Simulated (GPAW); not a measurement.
# Angle-resolved view of monolayer T-ZrS2, strain +5 %, part 3 of 3

Wanted: the bands by layer, the work function or ionisation potential, and valence spectra of monolayer T-ZrS2, strain +5 %.

GPAW 26.7.0; DFT, PBEsol, PAW datasets of GPAW, plane waves, scalar-relativistic.

So far, gap on the k-mesh (eV): step 2 (relaxation) 1.56.

## Step 3: Bands by layer (continued)

Peaks of A(k,E) at the labelled points: for each region the eleven nearest the zero at most, each over 6 % of that point's highest, and the highest may be left out; weight and spread sum the levels within three half widths or 0.3 eV, so near peaks share levels. Peaks of the spectral function, the first 40 of 48 rows:

```
point  weight on  E (eV)  A (1/eV)  weight near the peak  rms spread of levels (eV)
    K      total   -2.97     4.766                     3                      0.027
    K      total   -1.41     4.174                     3                      0.089
    K      total    2.11     1.731                     1                          0
    K      total    3.17     3.277                     2                          0
    K        top   -2.97     1.319                  0.83                      0.028
    K        top   -1.39     1.252                 0.926                      0.093
    K        top    2.11     0.224                 0.127                          0
    K        top    3.17     0.392                 0.236                          0
    K     middle   -2.99      0.99                 0.618                      0.025
    K     middle   -1.43     1.096                 0.702                      0.053
    K     middle    2.11     0.873                 0.504                          0
    K     middle    3.17     1.896                 1.166                          0
    Γ      total   -3.27     2.004                     3                      0.258
    Γ      total   -2.75      3.41                     3                      0.258
    Γ      total   -0.41     2.223                     3                       0.21
    Γ      total   -0.01     3.534                     3                       0.21
    Γ      total    1.65     3.304                     2                          0
    Γ      total    2.89     1.726                     1                          0
    Γ        top   -3.27       0.5                 0.648                      0.269
    Γ        top   -2.75     0.672                 0.648                      0.269
    Γ        top   -0.41     0.633                 0.958                        0.2
    Γ        top   -0.01     1.187                 0.958                        0.2
    Γ        top    1.65     0.335                 0.187                          0
    Γ        top    2.89      0.46                 0.274                          0
    Γ     middle   -3.27     0.772                 1.136                       0.26
    Γ     middle   -2.75     1.267                 1.136                       0.26
    Γ     middle   -0.45     0.495                 0.427                      0.217
    Γ     middle   -0.03     0.367                 0.427                      0.217
    Γ     middle    1.65     1.759                 1.092                          0
    Γ     middle    2.89     0.313                 0.161                          0
    M      total   -3.95     1.673                     1                          0
    M      total   -2.35     2.922                     3                      0.295
    M      total   -1.77     2.122                     2                      0.259
    M      total   -0.93     2.715                     2                      0.101
    M      total    1.55     1.686                     1                          0
    M      total    3.11     3.158                     2                      0.034
    M        top   -3.95      0.43                 0.255                          0
    M        top   -2.39     0.839                 0.575                      0.087
    M        top   -1.77     0.601                 0.537                      0.259
    M        top   -0.93      0.84                 0.624                      0.101
```

From the valence-band maximum. Table of planar mean, electrostatic potential by z:

```
z (Å)  planar mean, electrostatic potential (eV)
    0                                       6.65
    1                                       6.65
    2                                       6.65
    3                                       6.65
    4                                       6.65
    5                                       6.64
    6                                       6.41
    7                                       1.16
    8                                      -7.01
    9                                      -14.6
   10                                      -8.20
   11                                       2.36
   12                                       6.47
   13                                       6.65
   14                                       6.65
   15                                       6.65
   16                                       6.65
   17                                       6.65
```

The DOS has structure finer than the step of the table below, so its rows give means over 0.5 eV, whole bins alone (the curve runs from -13.3 to 5.75 eV). Peaks (eV: height): -10.95: 7.96, -2.85: 5.96, -1.75: 4.87, -0.95: 3.30, 2.05: 3.56, 3.15: 7.93, 5.05: 4.23.

DOS against E, zero at the valence-band maximum; means over each step:

```
E (eV)  DOS (states/eV/cell)
 -13.0                     0
 -12.5               0.00700
 -12.0                 0.662
 -11.5                  2.00
 -11.0                  5.26
 -10.5                0.0676
 -10.0                     0
  -9.5                     0
  -9.0                     0
  -8.5                     0
  -8.0                     0
  -7.5                     0
  -7.0                     0
  -6.5                     0
  -6.0                     0
  -5.5                     0
  -5.0                     0
  -4.5                1.0e-4
  -4.0                 0.527
  -3.5                  1.77
  -3.0                  4.62
  -2.5                  3.78
  -2.0                  3.41
  -1.5                  3.33
  -1.0                  2.92
  -0.5                  2.20
   0.0                  1.45
   0.5                6.0e-4
   1.0                     0
   1.5                 0.998
   2.0                  3.16
   2.5                  1.17
   3.0                  5.20
   3.5                  1.47
   4.0                1.0e-4
   4.5                  1.30
   5.0                  3.13
   5.5                  2.68
```

Electrostatic potential energy averaged over the atom's compensation charge by atom:

```
atom  electrostatic potential energy averaged over the atom's compensation charge (eV)
  S1                                                                              -189
 Zr2                                                                              -102
  S3                                                                              -189
```

States with weight above 0.08 nearest the zero at K of the zone, within the window kept, -4.0 to 4.9 eV (levels that the program groups as degenerate share a row):

```
E (eV)  weight, total  weight, top  weight, middle
 -2.99           2.00         0.53            0.46
 -2.94           1.00         0.30            0.16
 -1.43           2.00         0.55            0.64
 -1.24           1.00         0.37            0.06
  2.10           1.00         0.13            0.50
  3.18           2.00         0.24            1.17
```

States with weight above 0.08 nearest the zero at Γ of the zone, within the window kept, -4.0 to 4.9 eV (levels that the program groups as degenerate share a row):

```
E (eV)  weight, total  weight, top  weight, middle
 -3.29           1.00         0.26            0.39
 -2.74           2.00         0.38            0.74
 -0.45           1.00         0.27            0.27
  0.00           2.00         0.69            0.16
  1.66           2.00         0.19            1.09
  2.90           1.00         0.27            0.16
```

States with weight above 0.08 nearest the zero at M of the zone, within the window kept, -4.0 to 4.9 eV (levels that the program groups as degenerate share a row):

```
E (eV)  weight, total  weight, top  weight, middle
 -3.96           1.00         0.26            0.27
 -2.46           1.00         0.32            0.18
 -2.28           1.00         0.26            0.22
 -1.76           1.00         0.28            0.30
 -1.01           1.00         0.31            0.14
 -0.81           1.00         0.31            0.23
  1.56           1.00         0.23            0.29
  3.08           1.00         0.03            0.81
  3.15           1.00         0.06            0.68
```

The largest force component on a free atom is 0.011 eV/Å, so the atoms are at rest for these settings too.

## Step 4: Results

* ionisation potential: 6.65 eV
* electron affinity (Kohn–Sham): 5.09 eV

**Reading.** The valence top of monolayer T-ZrS2, strain +5 % lies 6.65 eV below the vacuum and the lowest empty level 5.09 eV. The gap on the path is indirect, from Γ to M. The strain counts from the parent's lattice, not from this functional's own. The affinity uses the Kohn–Sham gap, which is too small, so the true affinity is lower and the true ionisation potential usually higher.

Wall times of the underlying runs (GPAW, PBEsol, ZrS2, 3 atoms, cutoff 420 eV), all on 2 MPI ranks of Intel Xeon at 2.80GHz (Skylake/Cascade Lake), shared host:

| run | k-mesh | wall time |
| --- | --- | --- |
| relaxation | 6×6×1 | 58 s |
| SCF and bands | 12×12×1 | 1.9 min |

[Logs are printed without paths, hosts, clocks, repeated set-up lines and the standing remarks that a program may print on its own settings, such as how far it seeks lower states.]

[Hosts, paths, dates, database ids (printed as entryN), source tags and the programs' standing remarks are cut or masked in the printed files.]

[Maps of the electrostatic potential energy from the unnamed code leave out the sawtooth potential of an applied field or a dipole correction, so their vacuum need not be flat; work functions include it.]
